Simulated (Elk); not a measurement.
# LiBr: what the settings do to the optical spectrum

How far do the settings move the optical read-outs of LiBr?

Method: DFT, LDA, all-electron APW+lo, Dirac cores, scalar-relativistic bands, independent-particle optical response without local fields, in Elk 11.2.3 (patched build).

**1. The structure**

Symmetry: Fm-3m, No. 225, cubic system. Conventional cell: a = 5.501 Å, b = 5.501 Å, c = 5.501 Å, α = 90.00°, β = 90.00°, γ = 90.00°. Br has 6 Li at 2.75 Å nearest. Nearest to Li lie 6 Br at 2.75 Å. Farther neighbours and most contacts between anions are not listed.

**2. Ground state**

The self-consistent density comes first; it also tells whether there is a gap, which decides the occupations and the need for a Drude term.

This step: DFT, LDA, all-electron APW+lo, Dirac cores, scalar-relativistic bands, ground state (Elk 11.2.3 (patched build)).

The input, elk.in:

```
tasks
  0
  120

xctype
  3

nempty
  12

lorbcnd
  .true.

rgkmax
  7.0

swidth
  0.0018375

maxscl
  100

epsengy
  1e-05

sppath
  './'

avec
  0.000000000000 5.197975164702 5.197975164702
  5.197975164702 0.000000000000 5.197975164702
  5.197975164702 5.197975164702 0.000000000000

atoms
  2
  'Br.in'
  1
  0.500000000000 0.500000000000 0.500000000000   0.000 0.000 0.000
  'Li.in'
  1
  0.000000000000 0.000000000000 0.000000000000   0.000 0.000 0.000

ngridk
  10 10 10
```

Launch:

```
> OMP_NUM_THREADS=4 elk
```

Numbers of over 12 decimals in the logs are rounded to 6 here.

The program printed:

```text
┌─────────────────────────┐
│ Elk code version 11.2.3 │
└─────────────────────────┘

All units are atomic (Hartree, Bohr, etc.)

┌─────────────────────────────────────────────────┐
│ Ground-state run starting from atomic densities │
└─────────────────────────────────────────────────┘

Lattice vectors :
   0.000000000       5.197975165       5.197975165
   5.197975165       0.000000000       5.197975165
   5.197975165       5.197975165       0.000000000

Reciprocal lattice vectors :
 -0.6043877768      0.6043877768      0.6043877768
[...]
Charges :
 core                        :    18.00000000
 valence                     :    20.00000000
 interstitial                :    2.384506208
 muffin-tins (core leakage)
  species : 1 (Br)
   atom 1                    :    33.52658560     (  0.1723449545E-04)
  species : 2 (Li)
   atom 1                    :    2.088908191     (   0.000000000    )
 total in muffin-tins        :    35.61549379
 total calculated charge     :    37.99998491
 total charge                :    38.00000000
 error                       :   0.1509073018E-04

┌──────────────────────────────┐
│ Self-consistent loop stopped │
└──────────────────────────────┘

Wrote STATE.OUT
[key lines of the parts left out:]
total energy                :     -2610.8944004126
```

The job ended after 6.1 s (4 threads of Arm Neoverse V2, shared host; peak memory 0.07 GiB; 20 s of CPU time).

Numbers from this step:

* total energy: -2611 Ha
* Fermi energy: 1.655 eV
* DOS at the Fermi level: 2.00e-9 states/eV/cell
* gap on the k-mesh: 4.637 eV
* direct gap on the mesh: 4.643 eV

There is a gap, 4.64 eV on this mesh (points off the mesh can give less), so no carriers' term is needed.

**3. Independent particles**

With the density converged, the vertical transitions are summed over the zone.

This step: DFT, LDA, all-electron APW+lo, Dirac cores, scalar-relativistic bands, independent-particle optical response without local fields (Elk 11.2.3 (patched build)).

Edit elk.in of step 2 so:

```diff
@@ -1,4 +1,6 @@
 tasks
-  0
-  120
+  121
+
+optcomp
+  1 1
 
@@ -17,9 +19,7 @@
 swidth
-  0.0018375
+  0.0055124
 
-maxscl
-  100
-
-epsengy
-  1e-05
+wplot
+  400 100 0
+  0.0 0.58799
```

Launch:

```
> OMP_NUM_THREADS=4 elk
```

The program printed:

```text
┌─────────────────────────────────┐
│ Elk code version 11.2.3 started │
└─────────────────────────────────┘

┌────────────────────┐
│ Current task : 121 │
└────────────────────┘

Info(findsymcrys): atomic basis shift (lattice) :
  0.5000000000      0.5000000000      0.5000000000
See GEOMETRY.OUT for new atomic positions

Info(dielectric):
 dielectric tensor written to EPSILON_ij.OUT
 optical conductivity written to SIGMA_ij.OUT
 for components
  i = 1, j = 1

┌──────────────────┐
│ Elk code stopped │
└──────────────────┘
```

Run time: 0.96 s. Hardware: 4 threads; peak memory 0.04 GiB.

This step gave:

| Item | Value |
| --- | --- |
| electronic dielectric constant ε∞, mean over x, y and z (by symmetry where fewer were run) | 3.877 |
| main peak of Im epsilon, first axis | 7.633 eV |

Values under the direct gap are tails of Lorentzian lines. The Im ε, E ∥ x by photon energy; read off at these points:

```
photon energy (eV)  Im ε, E ∥ x
              0.00            0
              0.50      0.00703
              1.00       0.0145
              1.50       0.0229
              2.00       0.0330
              2.50       0.0459
              3.00       0.0636
              3.50       0.0906
              4.00        0.139
              4.50        0.296
              5.00        0.930
              5.50         2.02
              6.00         4.50
              6.12         5.27
              6.50         4.67
              7.00         6.58
              7.50         7.54
              7.64         8.21
              8.00         4.02
              8.50         6.98
              8.80         7.93
              9.00         7.07
              9.50         5.16
             10.00         4.38
             10.50         3.80
             11.00         2.82
             11.50         1.95
             12.00         1.59
             12.50        0.804
             13.00        0.997
             13.50        0.690
             14.00        0.686
             14.50        0.645
             15.00        0.763
             15.50        0.662
```

**4. RPA with local fields**

The induced potential is part of this response.

This step: DFT, LDA, all-electron APW+lo, Dirac cores, scalar-relativistic bands, RPA, optical limit (Elk 11.2.3 (patched build)).

Edit elk.in of step 3 so:

```diff
@@ -1,3 +1,9 @@
 tasks
-  121
+  320
+
+fxctype
+  1
+
+gmaxrf
+  2.0
```

Launch:

```
> OMP_NUM_THREADS=4 elk
```

The program printed:

```text
┌─────────────────────────────────┐
│ Elk code version 11.2.3 started │
└─────────────────────────────────┘

┌────────────────────┐
│ Current task : 320 │
└────────────────────┘

Info(findsymcrys): atomic basis shift (lattice) :
  0.5000000000      0.5000000000      0.5000000000
See GEOMETRY.OUT for new atomic positions

Info(tddftlr):
 Dielectric tensor written to EPSILON_TDDFT_ij.OUT
 Inverse written to EPSINV_TDDFT_ij.OUT
 Macroscopic part written to EPSM_TDDFT_ij.OUT
 for components
  i = 1, j = 1

 Faraday angle parameters Δδ and Δβ written to FARADAY.OUT
 MOKE Kerr angle written to KERR_TDDFT.OUT
 Magnetic linear dichroism (MLD) spectrum written to MLD.OUT

 Note that the q-vector is zero and therefore the head of the
 tensor is a 3 × 3 matrix and the wings are 3 × ngrf matrices

┌──────────────────┐
│ Elk code stopped │
└──────────────────┘
```

Run time: 70 s. Hardware: 4 threads; peak memory 0.06 GiB; 4.4 min of CPU time.

Numbers from this step:

```
electronic dielectric constant ε∞, mean over x, y and z (by symmetry where fewer were run) : 3.302
main peak of Im epsilon, first axis                                                        : 7.677 eV
```

The runs together. Table of Im ε by photon energy; read off at these points:

```csv
photon energy (eV),base run,RPA with local fields
0.00,0,-
0.50,0.00703,0.00545
1.00,0.0145,0.0112
1.50,0.0229,0.0178
2.00,0.0330,0.0257
2.50,0.0459,0.0359
3.00,0.0636,0.0501
3.50,0.0906,0.0720
4.00,0.139,0.113
4.50,0.296,0.254
5.00,0.930,0.835
5.50,2.02,1.76
6.00,4.50,3.77
6.12,5.27,4.48
6.50,4.67,4.01
7.00,6.58,5.05
7.50,7.54,5.10
7.64,8.21,5.86
7.68,8.10,5.91
8.00,4.02,2.78
8.50,6.98,3.57
8.80,7.93,4.23
9.00,7.07,4.18
9.50,5.16,3.43
10.00,4.38,3.64
10.50,3.80,3.26
11.00,2.82,3.23
11.50,1.95,2.42
12.00,1.59,2.63
12.50,0.804,1.14
13.00,0.997,1.18
13.50,0.690,0.786
14.00,0.686,0.738
14.50,0.645,0.603
15.00,0.763,0.650
15.50,0.662,0.687
```

ε∞ goes from 3.88 to 3.30 and the main peak goes from 7.63 to 7.68 eV, at 11 times the base run's time with the bands' step included (this step alone took 70 s, against 0.96 s).

**5. Bootstrap kernel**

The bootstrap kernel takes its long-range strength from the dielectric function itself, with no typed parameter.

This step: DFT, LDA, all-electron APW+lo, Dirac cores, scalar-relativistic bands, linear-response TDDFT with the bootstrap kernel, optical limit (Elk 11.2.3 (patched build)).

Edit elk.in of step 4 so:

```diff
@@ -4,3 +4,3 @@
 fxctype
-  1
+  210
```

Launch:

```
> OMP_NUM_THREADS=4 elk
```

The program printed:

```text
┌─────────────────────────────────┐
│ Elk code version 11.2.3 started │
└─────────────────────────────────┘

┌────────────────────┐
│ Current task : 320 │
└────────────────────┘

Info(findsymcrys): atomic basis shift (lattice) :
  0.5000000000      0.5000000000      0.5000000000
See GEOMETRY.OUT for new atomic positions
Info(tddftlr): done 10 bootstrap iterations
 head of matrix v⁻¹⸍² f_xc v⁻¹⸍² :   0.2015820085
  multiplied by -4π gives α :   -2.533154228

Info(tddftlr):
 Dielectric tensor written to EPSILON_TDDFT_ij.OUT
 Inverse written to EPSINV_TDDFT_ij.OUT
 Macroscopic part written to EPSM_TDDFT_ij.OUT
 for components
  i = 1, j = 1

 Faraday angle parameters Δδ and Δβ written to FARADAY.OUT
 MOKE Kerr angle written to KERR_TDDFT.OUT
 Magnetic linear dichroism (MLD) spectrum written to MLD.OUT

 Note that the q-vector is zero and therefore the head of the
 tensor is a 3 × 3 matrix and the wings are 3 × ngrf matrices

┌──────────────────┐
│ Elk code stopped │
└──────────────────┘
```

Run time: 70 s. Hardware: 4 threads; peak memory 0.06 GiB; 4.4 min of CPU time.

Numbers from this step:

```
electronic dielectric constant ε∞, mean over x, y and z (by symmetry where fewer were run) : 3.784
main peak of Im epsilon, first axis                                                        : 6.016 eV
```

The Im ε has structure finer than the step of the table below, so its rows give means over 0.5 eV, whole bins alone (the curve runs from 0.0400 to 16.0 eV). Peaks (eV: height): RPA with local fields 6.12: 4.48, 6.96: 5.16, 7.68: 5.91, 8.88: 4.39; bootstrap kernel 6.00: 8.34, 6.88: 6.72, 7.52: 5.96, 8.80: 4.32.

The runs together. The Im ε by photon energy; means over each step:

```
photon energy (eV)  RPA with local fields  bootstrap kernel
               0.5                0.00546           0.00807
               1.0                 0.0113            0.0168
               1.5                 0.0179            0.0268
               2.0                 0.0258            0.0393
               2.5                 0.0361            0.0561
               3.0                 0.0504            0.0807
               3.5                 0.0727             0.122
               4.0                  0.115             0.207
               4.5                  0.268             0.545
               5.0                  0.745              1.75
               5.5                   1.80              4.65
               6.0                   3.58              7.06
               6.5                   3.88              5.54
               7.0                   4.39              5.56
               7.5                   5.03              5.44
               8.0                   3.41              2.97
               8.5                   3.57              3.88
               9.0                   4.10              3.86
               9.5                   3.47              3.22
              10.0                   3.60              3.19
              10.5                   3.34              2.89
              11.0                   3.12              2.54
              11.5                   2.61              2.09
              12.0                   2.54              1.86
              12.5                   1.28             0.958
              13.0                   1.18             0.956
              13.5                  0.811             0.675
              14.0                  0.715             0.620
              14.5                  0.603             0.539
              15.0                  0.649             0.600
              15.5                  0.678             0.616
```

Against “RPA with local fields”: ε∞ goes from 3.30 to 3.78 and the main peak, at 7.68 eV before, now lies at 6.02 eV, at about the same cost with the bands' step included (this step alone took 70 s, against 70 s).

**6. Ground state with PBE**

The potential changes, so the ground state is converged anew from the last density.

This step: DFT, PBE, all-electron APW+lo, Dirac cores, scalar-relativistic bands, ground state (Elk 11.2.3 (patched build)).

Edit elk.in of step 5 so:

```diff
@@ -1,15 +1,7 @@
 tasks
-  320
-
-fxctype
-  210
-
-gmaxrf
-  2.0
-
-optcomp
-  1 1
+  1
+  120
 
 xctype
-  3
+  20
 
@@ -25,7 +17,9 @@
 swidth
-  0.0055124
+  0.0018375
 
-wplot
-  400 100 0
-  0.0 0.58799
+maxscl
+  100
+
+epsengy
+  1e-05
```

Launch:

```
> OMP_NUM_THREADS=4 elk
```

The program printed:

```text
uclear             :     -283.11811424678
 electron-nuclear            :     -5757.2746042438
 Hartree                     :      844.47901820637
 Madelung                    :     -3159.9136575059
 xc potential                :     -121.14918308510
 exchange                    :     -92.327919106183
 correlation                 :     -1.795441
 electron entropic           :    -0.41119253439982E-11
 total energy                :     -2613.3546085963

Density of states at Fermi energy :   0.5438299339E-07
 (states/Hartree/unit cell)

[...]
Charges :
 core                        :    18.00000000
 valence                     :    20.00000000
 interstitial                :    2.364320409
 muffin-tins (core leakage)
  species : 1 (Br)
   atom 1                    :    33.54962298     (  0.2302099981E-04)
  species : 2 (Li)
   atom 1                    :    2.086056606     (   0.000000000    )
 total in muffin-tins        :    35.63567959
 total calculated charge     :    37.99997914
 total charge                :    38.00000000
 error                       :   0.2086428541E-04

┌──────────────────────────────┐
│ Self-consistent loop stopped │
└──────────────────────────────┘

Wrote STATE.OUT
[key lines of the parts left out:]
total energy                :     -2614.2829813089
```

It took 7.6 s on 4 threads; peak memory 0.08 GiB.

This step gave:

- total energy: -2614 Ha
- Fermi energy: 1.898 eV
- gap on the k-mesh: 4.938 eV
- direct gap on the mesh: 4.942 eV

With PBE the gap on the mesh is 4.94 eV, against 4.64 eV in the first ground state.

**7. Functional PBE**

Another local or semilocal functional on the same cell shows how much of the result is the choice of functional.

This step: DFT, PBE, all-electron APW+lo, Dirac cores, scalar-relativistic bands, independent-particle optical response without local fields (Elk 11.2.3 (patched build)).

Edit elk.in of step 6 so:

```diff
@@ -1,4 +1,6 @@
 tasks
-  1
-  120
+  121
+
+optcomp
+  1 1
 
@@ -17,9 +19,7 @@
 swidth
-  0.0018375
+  0.0055124
 
-maxscl
-  100
-
-epsengy
-  1e-05
+wplot
+  400 100 0
+  0.0 0.58799
```

Launch:

```
> OMP_NUM_THREADS=4 elk
```

The program printed:

```text
┌─────────────────────────────────┐
│ Elk code version 11.2.3 started │
└─────────────────────────────────┘

Info(readinput): the functional depends on the density's gradient
 muffin-tin radial points multiplied by    2.00000
 (not where nrmtscf is given)

┌────────────────────┐
│ Current task : 121 │
└────────────────────┘

Info(findsymcrys): atomic basis shift (lattice) :
  0.5000000000      0.5000000000      0.5000000000
See GEOMETRY.OUT for new atomic positions

Info(dielectric):
 dielectric tensor written to EPSILON_ij.OUT
 optical conductivity written to SIGMA_ij.OUT
 for components
  i = 1, j = 1

┌──────────────────┐
│ Elk code stopped │
└──────────────────┘
```

Wall time 1 s (4 threads); peak memory 0.04 GiB.

Read-outs, printed or worked out from the files:

```
electronic dielectric constant ε∞, mean over x, y and z (by symmetry where fewer were run) : 3.725
main peak of Im epsilon, first axis                                                        : 7.859 eV
```

The runs together. Im ε against photon energy; read off at these points:

| photon energy (eV) | base run | functional PBE |
| --- | --- | --- |
| 0.00 | 0 | 0 |
| 0.50 | 0.00703 | 0.00614 |
| 1.00 | 0.0145 | 0.0126 |
| 1.50 | 0.0229 | 0.0199 |
| 2.00 | 0.0330 | 0.0284 |
| 2.50 | 0.0459 | 0.0390 |
| 3.00 | 0.0636 | 0.0531 |
| 3.50 | 0.0906 | 0.0733 |
| 4.00 | 0.139 | 0.106 |
| 4.50 | 0.296 | 0.172 |
| 5.00 | 0.930 | 0.424 |
| 5.50 | 2.02 | 1.04 |
| 6.00 | 4.50 | 2.83 |
| 6.12 | 5.27 | 3.05 |
| 6.50 | 4.67 | 4.54 |
| 7.00 | 6.58 | 4.56 |
| 7.50 | 7.54 | 6.23 |
| 7.64 | 8.21 | 6.68 |
| 7.84 | 5.71 | 8.27 |
| 8.00 | 4.02 | 6.28 |
| 8.50 | 6.98 | 6.42 |
| 8.80 | 7.93 | 7.41 |
| 9.00 | 7.07 | 7.82 |
| 9.50 | 5.16 | 5.43 |
| 10.00 | 4.38 | 5.44 |
| 10.50 | 3.80 | 3.91 |
| 11.00 | 2.82 | 2.84 |
| 11.50 | 1.95 | 2.09 |
| 12.00 | 1.59 | 1.96 |
| 12.50 | 0.804 | 0.975 |
| 13.00 | 0.997 | 1.12 |
| 13.50 | 0.690 | 0.756 |
| 14.00 | 0.686 | 0.801 |
| 14.50 | 0.645 | 0.651 |
| 15.00 | 0.763 | 0.776 |
| 15.50 | 0.662 | 0.790 |

ε∞ goes from 3.88 to 3.73 and the main peak goes from 7.63 to 7.86 eV, at about the same cost with the bands' step included (this step alone took 1 s, against 0.96 s).

**8. Ground state with TB-mBJ**

This step: DFT, mBJ, all-electron APW+lo, Dirac cores, scalar-relativistic bands, ground state (Elk 11.2.3 (patched build)).

Edit elk.in of step 7 so:

```diff
@@ -1,9 +1,10 @@
 tasks
-  121
-
-optcomp
-  1 1
+  1
+  120
 
 xctype
-  20
+  100 208 12
+
+metagga
+  .true.
 
@@ -19,7 +20,9 @@
 swidth
-  0.0055124
+  0.0018375
 
-wplot
-  400 100 0
-  0.0 0.58799
+maxscl
+  100
+
+epsengy
+  1e-05
```

Launch:

```
> OMP_NUM_THREADS=4 elk
```

The program printed:

```text
 844.98872701099
 Madelung                    :     -3162.3844782798
 xc potential                :     -124.74886679329
 exchange                    :      0.000000
 correlation                 :      0.000000
 electron entropic           :    -0.41173439752270E-11
 total energy                :     -2517.9740418147

Density of states at Fermi energy :   0.5438239778E-07
 (states/Hartree/unit cell)

Estimated indirect band gap :   0.1819364077
 from k-point 15 to k-point 1
Estimated direct band gap   :   0.1820686659
 at k-point 1

[...]
valence                     :    20.00000000
 interstitial                :    2.256895618
 muffin-tins (core leakage)
  species : 1 (Br)
   atom 1                    :    33.68607705     (  0.2136948161E-04)
  species : 2 (Li)
   atom 1                    :    2.057027336     (   0.000000000    )
 total in muffin-tins        :    35.74310438
 total calculated charge     :    37.99998188
 total charge                :    38.00000000
 error                       :   0.1811872644E-04

Tran-Blaha '09 constant c :    1.295792192

┌──────────────────────────────┐
│ Self-consistent loop stopped │
└──────────────────────────────┘

Wrote STATE.OUT
[key lines of the parts left out:]
total energy                :     -2519.8268498234
```

It took 16 s on 4 threads; peak memory 0.15 GiB.

This step gave:

- Fermi energy: 2.057 eV
- gap on the k-mesh: 6.727 eV
- direct gap on the mesh: 6.727 eV

With TB-mBJ the gap on the mesh is 6.73 eV, against 4.64 eV in the first ground state.

(Continued in part 2 of 2.)

[Machine, clock and banner lines and Python warnings are left out of the logs.]

[Logs are printed without paths, hosts, clocks, repeated set-up lines and the standing remarks that a program may print on its own settings, such as how far it seeks lower states.]

[Hosts, paths, dates, database ids (printed as entryN), source tags and the programs' standing remarks are cut or masked in the printed files.]
